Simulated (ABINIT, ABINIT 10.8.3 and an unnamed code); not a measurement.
# Do two plane-wave codes agree on K3AlH6 (I4/mmm)?

Wanted: a cross-check of GW on K3AlH6 (I4/mmm) between programs and kinds of potentials.

Method: LDA and many-body steps on it, plane waves, in ABINIT 10.8.3 and the unnamed code.

**1. The starting structure**

It takes space group I4/mmm (No. 139, tetragonal). The conventional cell has a = 5.853 Å, b = 5.853 Å, c = 9.243 Å, α = 90.00°, β = 90.00°, γ = 90.00°. Nearest to K lie 8 H at 2.60 to 2.95 Å. Nearest to K lie 2 H at 2.69 Å. Al has 6 H at 1.73 to 1.93 Å nearest. Nearest to H lie 1 Al at 1.73 Å and 5 H at 2.39 to 2.60 Å and 2 K at 2.60 Å. Nearest to H lie 1 Al at 1.93 Å and 4 H at 2.60 Å and 5 K at 2.69 to 2.95 Å. Farther neighbours are not listed.

The cell and positions are those that the Materials Project relaxed with its own functionals (PBE, PBE+U or r2SCAN), kept fixed.

**2. Empty states on the mesh, 2×2×2 mesh, 301 bands**

This step: ABINIT 10.8.3; DFT, LDA, plane waves, norm-conserving pseudopotentials.

The sums over transitions need many empty states on a uniform mesh; this step solves for them.

File run.abi:

```
acell 3*1.0 Angstrom
rprim 
  -2.926296000000 2.926296000000 4.621290000000
  2.926296000000 -2.926296000000 4.621290000000
  2.926296000000 2.926296000000 -4.621290000000
ntypat 3
znucl 19 13 1
natom 10
typat 1 1 1 2 3 3 3 3 3 3
xred 
  0.250000000000 0.750000000000 0.500000000000
  0.750000000000 0.250000000000 0.500000000000
  0.500000000000 0.500000000000 0.000000000000
  0.000000000000 0.000000000000 0.000000000000
  0.000000000000 0.704168000000 0.704168000000
  0.704168000000 0.000000000000 0.704168000000
  0.295832000000 0.000000000000 0.295832000000
  0.000000000000 0.295832000000 0.295832000000
  0.209262000000 0.209262000000 0.000000000000
  0.790738000000 0.790738000000 0.000000000000
pp_dirpath "pseudos"
pseudos "K.upf, Al.upf, H.upf"
ecut 32
ngkpt 2 2 2
nshiftk 1
shiftk 0 0 0
kptopt 1
chksymbreak 0
iscf -2
irdden 1
istwfk *1
nband 301
nbdbuf 26
tolwfr 1e-09
nstep 60
prtvol 0
indata_prefix "in"
outdata_prefix "out"
tmpdata_prefix "tmp"
```

Started as:

```console
$ OMP_NUM_THREADS=1 mpirun -n 4 abinit run.abi > log
```

Numbers of over 12 decimals in the logs are rounded to 6 here.

What it wrote:

```text
.Version 10.8.3 of ABINIT. v10.8.2 released Aug 2026.

 Symmetries : space group I4/m m m (#139); Bravais tI (body-center tetrag.)
[... echo of the input left out ...]
== DATASET  1 ==================================================================
-   mpi_nproc: 4, omp_nthreads: 1 (-1 if OMP is not activated)

--- !DatasetInfo
iteration_state: {dtset: 1, }
dimensions: {natom: 10, nkpt: 4, mband: 301, nsppol: 1, nspinor: 1, nspden: 1, mpw: 9282, }
cutoff_energies: {ecut:  32.0, pawecutdg:  -1.0, }
[...]
2.71555    2.71555    2.72183    2.72183    2.73129    2.76183    2.76183    2.77339
   2.77896    2.78770    2.79971    2.83746    2.85547    2.87791    2.89169    2.91232
   2.94054    2.94870    2.95723    2.96576    2.97316
 prteigrs : prtvol=0 or 1, do not print more k-points.

== END DATASET(S) ==============================================================
================================================================================

 -outvars: echo values of variables after computation  --------
            nband         301
             nkpt           4
          spgroup         139
 [... the other variables as echoed above ...]

 Calculation completed.
```

It took 3 min on 4 MPI ranks of Intel Xeon Platinum 8488C (Sapphire Rapids), shared host; peak memory 0.6 GiB; 12 min of CPU time.

This step gave:

| Property | Result |
| --- | --- |
| gap | 1.333 eV |
| k of the valence top | 0.5, 0.5, 0 |
| k of the conduction bottom | 0, 0, 0 |
| least direct gap | 1.675 eV |
| k points computed | 4 |
| lowest point of the top converged band, above the valence top | 70.5662 eV |

On this mesh the gap is 1.333 eV.

The density comes from a self-consistent run that is not shown.

**3. Screening, 2×2×2 mesh, 122 bands, screening to 114.3 eV**

The RPA dielectric matrix is built and inverted for each q.

This step: RPA screening on LDA, plane waves, norm-conserving pseudopotentials.

run.abi, as its differences from that of step 2:

```diff
@@ -28,10 +28,11 @@
 chksymbreak 0
-iscf -2
-irdden 1
 istwfk *1
-nband 301
-nbdbuf 26
-tolwfr 1e-09
-nstep 60
-prtvol 0
+occopt 1
+irdwfk 1
+optdriver 3
+nband 122
+ecuteps 4.2
+inclvkb 2
+awtr 1
+symchi 1
 indata_prefix "in"
```

What it wrote:

```text
.Version 10.8.3 of ABINIT. v10.8.2 released Aug 2026.

 Symmetries : space group I4/m m m (#139); Bravais tI (body-center tetrag.)
[... echo of the input left out ...]
== DATASET  1 ==================================================================
-   mpi_nproc: 4, omp_nthreads: 1 (-1 if OMP is not activated)

--- !DatasetInfo
iteration_state: {dtset: 1, }
dimensions: {natom: 10, nkpt: 4, mband: 122, nsppol: 1, nspinor: 1, nspden: 1, mpw: 9282, }
cutoff_energies: {ecut:  32.0, pawecutdg:  -1.0, }
electrons: {nelect:   3.60000000E+01, charge:   0.00000000E+00, occopt:   1.00000000E+00, tsmear:   1.00000000E-02, }

 SCREENING: Calculation of the susceptibility and dielectric matrices

 Based on a program developped by R.W. Godby, V. Olevano, G. Onida, and L. Reining.
 Incorporated in ABINIT by V. Olevano, G.-M. Rignanese, and M. Torrent.
.Using double precision arithmetic ; gwpc =  8

[... cell and pseudopotentials left out ...]
--------------------------------------------------------------------------------

 ==== K-mesh for the wavefunctions ====
 Number of points in the irreducible wedge :     4
[... list of points left out ...]
 Together with 16 symmetry operations and time-reversal symmetry
 yields     8 points in the full Brillouin Zone.

 ==== Q-mesh for the screening function ====
 Number of points in the irreducible wedge :     4
[... list of points left out ...]
 Together with 16 symmetry operations and time-reversal symmetry
 yields     8 points in the full Brillouin Zone.

 setmesh: FFT mesh size selected  =    72x   72x   72
          total number of points  =       373248

 vcoul_init : cutoff-mode = AUXILIARY_FUNCTION
 q-points for optical limit:   1
     1)      0.000010    0.000020    0.000030

- screening: taking advantage of time-reversal symmetry
- Maximum band index for partially occupied states nbvw = 18
- Remaining bands to be divided among processors   nbcw = 104
- Number of bands treated by each node ~26

 Number of electrons calculated from density =   36.0000; Expected =   36.0000
 average of density, n =  0.033701
 r_s =    1.9205
 omega_plasma =   17.7084 [eV]

 calculating chi0 at frequencies [eV] :
  1    0.000000E+00    0.000000E+00
  2    0.000000E+00    1.770837E+01

--------------------------------------------------------------------------------
  q-point number  1        q = ( 0.000000, 0.000000, 0.000000) [r.l.u.]
--------------------------------------------------------------------------------
[... chi0 elements left out ...]
 For q-point:  0.000010 0.000020 0.000030
  dielectric constant =   3.2526
  dielectric constant without local fields =   3.7775

  Average fulfillment of the sum rule on Im[epsilon] for q-point    1 :     62.69  [%]
[... wings left out ...]
  q-point number  2        q = ( 0.500000, 0.000000, 0.000000) [r.l.u.]
--------------------------------------------------------------------------------
[... chi0 elements left out ...]
  Average fulfillment of the sum rule on Im[epsilon] for q-point    2 :     68.05  [%]

 [... 2 further q-points ...]
```

The job ended after 1.7 min (4 MPI ranks; peak memory 4.9 GiB).

Numbers from this step:

* ε∞ with local fields, on this mesh, along the program's q direction: 3.253
* the same without local fields: 3.777
* plasma frequency: 17.71 eV
* plane waves in the screening matrix: 445

Local fields lower ε∞ by 14 %. On a Γ-centred mesh this coarse the value itself is usually too large, while a short band sum pulls it down.

**4. ABINIT, norm-conserving, Godby-Needs plasmon pole**

The self-energy is evaluated for the states that the input lists, and the levels follow from it, in one-shot runs by the linearised quasiparticle equation.

This step: G0W0 on LDA, plane waves, norm-conserving pseudopotentials.

run.abi, as its differences from that of step 3:

```diff
@@ -31,8 +31,17 @@
 irdwfk 1
-optdriver 3
+optdriver 4
 nband 122
+gwcalctyp 0
+ecutsigx 32
+symsigma 1
+nkptgw 2
+kptgw 
+  0.5000000000 0.5000000000 0.0000000000
+  0.0000000000 0.0000000000 0.0000000000
+bdgw 
+  17 20
+  17 20
 ecuteps 4.2
-inclvkb 2
-awtr 1
-symchi 1
+irdscr 1
+ppmodel 1
 indata_prefix "in"
```

What it wrote:

```text
.Version 10.8.3 of ABINIT. v10.8.2 released Aug 2026.

 Symmetries : space group I4/m m m (#139); Bravais tI (body-center tetrag.)
[... echo of the input left out ...]
== DATASET  1 ==================================================================
-   mpi_nproc: 4, omp_nthreads: 1 (-1 if OMP is not activated)

--- !DatasetInfo
iteration_state: {dtset: 1, }
dimensions: {natom: 10, nkpt: 4, mband: 122, nsppol: 1, nspinor: 1, nspden: 1, mpw: 9282, }
cutoff_energies: {ecut:  32.0, pawecutdg:  -1.0, }
electrons: {nelect:   3.60000000E+01, charge:   0.00000000E+00, occopt:   1.00000000E+00, tsmear:   1.00000000E-02, }

 SIGMA: Calculation of the GW corrections

 Based on a program developped by R.W. Godby, V. Olevano, G. Onida, and L. Reining.
 Incorporated in ABINIT by V. Olevano, G.-M. Rignanese, and M. Torrent.
.Using double precision arithmetic ; gwpc =  8

[... cell and pseudopotentials left out ...]
--------------------------------------------------------------------------------

 ==== K-mesh for the wavefunctions ====
 Number of points in the irreducible wedge :     4
[... list of points left out ...]
 Together with 16 symmetry operations and time-reversal symmetry
 yields     8 points in the full Brillouin Zone.

 ==== Q-mesh for screening function ====
 Number of points in the irreducible wedge :     4
[... list of points left out ...]
 Together with 16 symmetry operations and time-reversal symmetry
 yields     8 points in the full Brillouin Zone.

 vcoul_init : cutoff-mode = AUXILIARY_FUNCTION
 q-points for optical limit:   1
     1)      0.000010    0.000020    0.000030
 setmesh: FFT mesh size selected  =   120x  120x  120
          total number of points  =      1728000

 Number of electrons calculated from density =   36.0000; Expected =   36.0000
 average of density, n =  0.033701
 r_s =    1.9205
 omega_plasma =   17.7084 [eV]

 === KS Band Gaps ===
  >>>> For spin  1
   Minimum direct gap =   1.6748 [eV], located at k-point      :   0.5000  0.5000  0.0000
   Fundamental gap    =   1.3325 [eV], Top of valence bands at :   0.5000  0.5000  0.0000
                                       Bottom of conduction at :   0.0000  0.0000  0.0000
 SIGMA fundamental parameters:
 PLASMON POLE MODEL  1
 number of plane-waves for SigmaX                 9207
 number of plane-waves for SigmaC and W            445
 number of plane-waves for wavefunctions          9207
 number of bands                                   122
 number of independent spin polarizations            1
 number of spinorial components                      1
 number of k-points in IBZ                           4
 number of q-points in IBZ                           4
 number of symmetry operations                      16
 number of k-points in BZ                            8
 number of q-points in BZ                            8
 number of frequencies for dSigma/dE                 9
 frequency step for dSigma/dE [eV]                0.25
 number of omega for Sigma on real axis              0
 max omega for Sigma on real axis  [eV]           0.00
 zcut for avoiding poles [eV]                     0.10

 EPSILON^-1 parameters (SCR file):
 dimension of the eps^-1 matrix on file            445
 dimension of the eps^-1 matrix used               445
 number of plane-waves for wavefunctions          9207
 number of bands                                   122
 number of q-points in IBZ                           4
 number of frequencies                               2
 number of real frequencies                          1
 number of imag frequencies                          1

 matrix elements of self-energy operator (all in [eV])

 Perturbative Calculation

--- !SelfEnergy_ee
iteration_state: {dtset: 1, }
kpoint     : [   0.500,    0.500,    0.000, ]
spin       : 1
KS_gap     :    1.675
QP_gap     :    3.713
Delta_QP_KS:    2.038
data: !SigmaeeData |
     Band     E0 <VxcDFT>   SigX SigC(E0)      Z dSigC/dE  Sig(E)    E-E0       E
       17   1.173 -10.272 -12.815   1.555   0.796  -0.256 -11.058  -0.787   0.386
       18   2.659 -11.422 -13.976   1.730   0.789  -0.268 -12.072  -0.650   2.009
       19   4.334  -7.708  -3.158  -2.899   0.841  -0.189  -6.320   1.389   5.722
       20   4.690  -8.116  -3.788  -2.803   0.834  -0.200  -6.845   1.271   5.961

--- !SelfEnergy_ee
iteration_state: {dtset: 1, }
kpoint     : [   0.000,    0.000,    0.000, ]
spin       : 1
KS_gap     :    2.919
QP_gap     :    4.931
Delta_QP_KS:    2.013
data: !SigmaeeData |
     Band     E0 <VxcDFT>   SigX SigC(E0)      Z dSigC/dE  Sig(E)    E-E0       E
       17   0.644 -10.140 -12.908   1.747   0.792  -0.263 -10.948  -0.809  -0.165
       18   1.072 -10.951 -13.994   2.042   0.784  -0.276 -11.736  -0.785   0.288
       19   3.991  -8.167  -3.850  -2.839   0.831  -0.203  -6.939   1.228   5.219
       20   5.572  -8.175  -3.251  -2.946   0.838  -0.194  -6.518   1.657   7.229

== END DATASET(S) ==============================================================
================================================================================

 -outvars: echo values of variables after computation  --------
           etotal      0.0000000000E+00
            nband         122
             nkpt           4
          spgroup         139
 [... the other variables as echoed above ...]

 Calculation completed.
```

It took 33 s on 4 MPI ranks; peak memory 4.6 GiB; 2.2 min of CPU time.

This step gave:

```
G0W0 gap on the points computed              : 3.210 eV
starting gap on the mesh                     : 1.333 eV
k of the valence top                         : 0.5, 0.5, 0
k of the conduction bottom                   : 0, 0, 0
Z at the valence top                         : 0.789
Z at the conduction bottom                   : 0.831
least direct G0W0 gap on the computed points : 3.713 eV
```

The gap on the mesh goes from 1.33 eV to 3.21 eV, a correction of +1.88 eV.

**5. Screening, 2×2×2 mesh, 122 bands, screening to 114.3 eV**

This step: RPA screening on LDA, plane waves, norm-conserving pseudopotentials.

run.abi, as its differences from that of step 4:

```diff
@@ -31,17 +31,14 @@
 irdwfk 1
-optdriver 4
+optdriver 3
 nband 122
-gwcalctyp 0
-ecutsigx 32
-symsigma 1
-nkptgw 2
-kptgw 
-  0.5000000000 0.5000000000 0.0000000000
-  0.0000000000 0.0000000000 0.0000000000
-bdgw 
-  17 20
-  17 20
 ecuteps 4.2
-irdscr 1
-ppmodel 1
+inclvkb 2
+awtr 1
+symchi 1
+gwcalctyp 2
+nfreqre 16
+freqremax 40 eV
+nfreqim 8
+spmeth 1
+nomegasf 120
 indata_prefix "in"
```

What it wrote:

```text
.Version 10.8.3 of ABINIT. v10.8.2 released Aug 2026.

 Symmetries : space group I4/m m m (#139); Bravais tI (body-center tetrag.)
[... echo of the input left out ...]
== DATASET  1 ==================================================================
-   mpi_nproc: 4, omp_nthreads: 1 (-1 if OMP is not activated)

--- !DatasetInfo
iteration_state: {dtset: 1, }
dimensions: {natom: 10, nkpt: 4, mband: 122, nsppol: 1, nspinor: 1, nspden: 1, mpw: 9282, }
cutoff_energies: {ecut:  32.0, pawecutdg:  -1.0, }
electrons: {nelect:   3.60000000E+01, charge:   0.00000000E+00, occopt:   1.00000000E+00, tsmear:   1.00000000E-02, }

 SCREENING: Calculation of the susceptibility and dielectric matrices

 Based on a program developped by R.W. Godby, V. Olevano, G. Onida, and L. Reining.
 Incorporated in ABINIT by V. Olevano, G.-M. Rignanese, and M. Torrent.
.Using double precision arithmetic ; gwpc =  8

[... cell and pseudopotentials left out ...]
--------------------------------------------------------------------------------

 ==== K-mesh for the wavefunctions ====
 Number of points in the irreducible wedge :     4
[... list of points left out ...]
 Together with 16 symmetry operations and time-reversal symmetry
 yields     8 points in the full Brillouin Zone.

 ==== Q-mesh for the screening function ====
 Number of points in the irreducible wedge :     4
[... list of points left out ...]
 Together with 16 symmetry operations and time-reversal symmetry
 yields     8 points in the full Brillouin Zone.

 setmesh: FFT mesh size selected  =    72x   72x   72
          total number of points  =       373248

 vcoul_init : cutoff-mode = AUXILIARY_FUNCTION
 q-points for optical limit:   1
     1)      0.000010    0.000020    0.000030

- screening: taking advantage of time-reversal symmetry
- Maximum band index for partially occupied states nbvw = 18
- Remaining bands to be divided among processors   nbcw = 104
- Number of bands treated by each node ~26

 Number of electrons calculated from density =   36.0000; Expected =   36.0000
 average of density, n =  0.033701
 r_s =    1.9205
 omega_plasma =   17.7084 [eV]

 calculating chi0 at frequencies [eV] :
  1    0.000000E+00    0.000000E+00
  2    2.666667E+00    0.000000E+00
  3    5.333333E+00    0.000000E+00
[...]
23    0.000000E+00    4.510015E+01
 24    0.000000E+00    6.350150E+01

--------------------------------------------------------------------------------
  q-point number  1        q = ( 0.000000, 0.000000, 0.000000) [r.l.u.]
--------------------------------------------------------------------------------
[... chi0 elements left out ...]
  [... further frequencies ...]

 No. of calculated frequencies >  15, stop printing
 For q-point:  0.000010 0.000020 0.000030
  dielectric constant =   3.2607
  dielectric constant without local fields =   3.7883

  Average fulfillment of the sum rule on Im[epsilon] for q-point    1 :     62.70  [%]
[... wings left out ...]
  q-point number  2        q = ( 0.500000, 0.000000, 0.000000) [r.l.u.]
--------------------------------------------------------------------------------
[... chi0 elements left out ...]
  [... further frequencies ...]

 No. of calculated frequencies >  15, stop printing
  Average fulfillment of the sum rule on Im[epsilon] for q-point    2 :     68.06  [%]

 [... 2 further q-points ...]
```

Wall time 2.2 min (4 MPI ranks); peak memory 6 GiB; 8.8 min of CPU time.

Numbers from this step:

- ε∞ with local fields, on this mesh, along the program's q direction: 3.261
- the same without local fields: 3.788
- plasma frequency: 17.71 eV
- plane waves in the screening matrix: 445

(Part 1 of 2 ends here.)

[Paths, hosts, dates, memory and timing lines, banners, echoed tables and standing remarks are left out of the program output.]

[Logs are printed without paths, hosts, clocks, repeated set-up lines and the standing remarks that a program may print on its own settings, such as how far it seeks lower states.]

[Runs of the session that timed out or met a known fault of the program may be left out.]

[Hosts, paths, dates, database ids (printed as entryN), source tags and the programs' standing remarks are cut or masked in the printed files.]

[G0W0 gaps are taken among the corrected bands and points alone; a level outside them can change the order at an edge.]

[Where the unnamed code stands beside ABINIT at settings called matched, ABINIT's density can come from a denser mesh and the files from another edition; pairs whose starting gaps differed by over 0.03 eV were left out, so agreement reads better than it is.]
